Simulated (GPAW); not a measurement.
Consider TaN (P6_3/mmc).

```xyz
4
Lattice="3.0480 0.0000 0.0000 -1.5240 2.6396 0.0000 0.0000 0.0000 4.9180" Properties=species:S:1:pos:R:3 pbc="T T T"
Ta    0.0000    0.0000    2.4590
Ta    0.0000    0.0000    0.0000
N     1.5240    0.8799    3.6885
N     0.0000    1.7598    1.2295
```

Absorber: atom 3, with 6 Ta at 2.15 Å (distorted trigonal prismatic, site symmetry -6m2). Method: GPAW, LDA, excited-electron core hole (neutral cell), 16-atom cell with 5.8 Å between holes, 5×5×5 k points, dipole transitions, Gaussian full width 0.9 eV up to 4 eV, rising linearly to 3.5 eV at 25 eV, without spin-orbit coupling.

**Question.** What does the N K edge look like?

Main maxima up to 24 eV above the zero (height): 0.6 eV (1.36), 5.9 eV (2.76) and 11.3 eV (1.17). A K edge sees empty p states; the first features are N p mixed into the empty d states of the Ta neighbours, and the broad ones above probably into the cations' higher empty bands. The total-energy difference is 402.73 eV. One term is added: -7.76 eV, since the hole is spin-paired here and a spin-polarised one costs that much less in the free atom (computed apart). The photon energy is then 394.97 eV. The functional leaves an error in such absolute values: in the free atom LDA prices this hole 3.5 eV below PBE (computed apart), and PBE is itself good to a few eV.

The N K spectrum (energy from the lowest empty level; intensity scaled to a mean of 1 over the first 20 eV; polarised curves are means over the symmetry-equivalent atoms):

| E (eV) | isotropic | ε ⊥ c | ε ∥ c |
| --- | --- | --- | --- |
| -2.0 | 0.00 | 0.00 | 0.00 |
| -1.0 | 0.01 | 0.01 | 0.01 |
| 0.0 | 0.76 | 0.60 | 1.08 |
| 1.0 | 1.22 | 1.35 | 0.97 |
| 2.0 | 1.12 | 1.18 | 0.99 |
| 3.0 | 0.76 | 0.64 | 0.98 |
| 4.0 | 1.54 | 1.74 | 1.14 |
| 5.0 | 2.36 | 2.29 | 2.51 |
| 6.0 | 2.74 | 2.58 | 3.07 |
| 7.0 | 2.05 | 1.72 | 2.70 |
| 8.0 | 1.32 | 1.13 | 1.71 |
| 9.0 | 0.77 | 0.80 | 0.71 |
| 10.0 | 0.69 | 0.80 | 0.46 |
| 11.0 | 1.12 | 1.36 | 0.64 |
| 12.0 | 0.95 | 1.06 | 0.73 |
| 13.0 | 0.50 | 0.47 | 0.55 |
| 14.0 | 0.42 | 0.42 | 0.42 |
| 15.0 | 0.44 | 0.50 | 0.32 |
| 16.0 | 0.41 | 0.48 | 0.27 |
| 17.0 | 0.35 | 0.38 | 0.29 |
| 18.0 | 0.30 | 0.29 | 0.33 |
| 19.0 | 0.27 | 0.24 | 0.33 |
| 20.0 | 0.25 | 0.23 | 0.31 |
| 21.0 | 0.27 | 0.25 | 0.31 |
| 22.0 | 0.34 | 0.32 | 0.38 |
| 23.0 | 0.47 | 0.46 | 0.51 |
| 24.0 | 0.66 | 0.65 | 0.67 |
| 25.0 | 0.85 | 0.83 | 0.89 |
| 26.0 | 0.99 | 0.93 | 1.12 |
| 27.0 | 1.09 | 1.02 | 1.24 |
| 28.0 | 1.17 | 1.16 | 1.19 |
| 29.0 | 1.23 | 1.31 | 1.06 |
| 30.0 | 1.22 | 1.33 | 1.01 |
| 31.0 | 1.08 | 1.12 | 1.00 |
| 32.0 | 0.83 | 0.79 | 0.91 |

The holes are only 5.8 Å apart, so the shape is probably not converged with cell size; no larger cell was run here. The mesh is coarse (0.27 Å⁻¹ between points), so small maxima may be mesh ripples. The structure is a published determination, not relaxed.

Wall times of the underlying runs (GPAW, LDA, TaN, cutoff 500 eV), all on 4 MPI ranks of Intel Xeon Platinum 8375C at 2.90GHz (Ice Lake), shared host:

| run | atoms | k-mesh | spectrum's k-mesh | empty bands | core hole | wall time |
| --- | --- | --- | --- | --- | --- | --- |
| SCF | 4 | 9×9×5 | – | – | – | 10 s |
| core-level spectrum | 16 | 4×4×4 | 5×5×5 | 137 | XCH | 4.6 min |

[Banner, clock and machine lines of the logs are left out without a mark of their own.]

[Logs are printed without paths, hosts, clocks, repeated set-up lines and the standing remarks that a program may print on its own settings, such as how far it seeks lower states.]

[Hosts, paths, dates, database ids (printed as entryN), source tags and the programs' standing remarks are cut or masked in the printed files.]

[Lists of maxima count a maximum above −3 eV only where it reaches 4 % of the highest in the window and stands out from its surroundings by 2 % of it (1.5 % where it reaches 55 %); shoulders and weaker maxima are passed over, and of the rest the first, up to two pre-edge ones and the few strongest are named.]
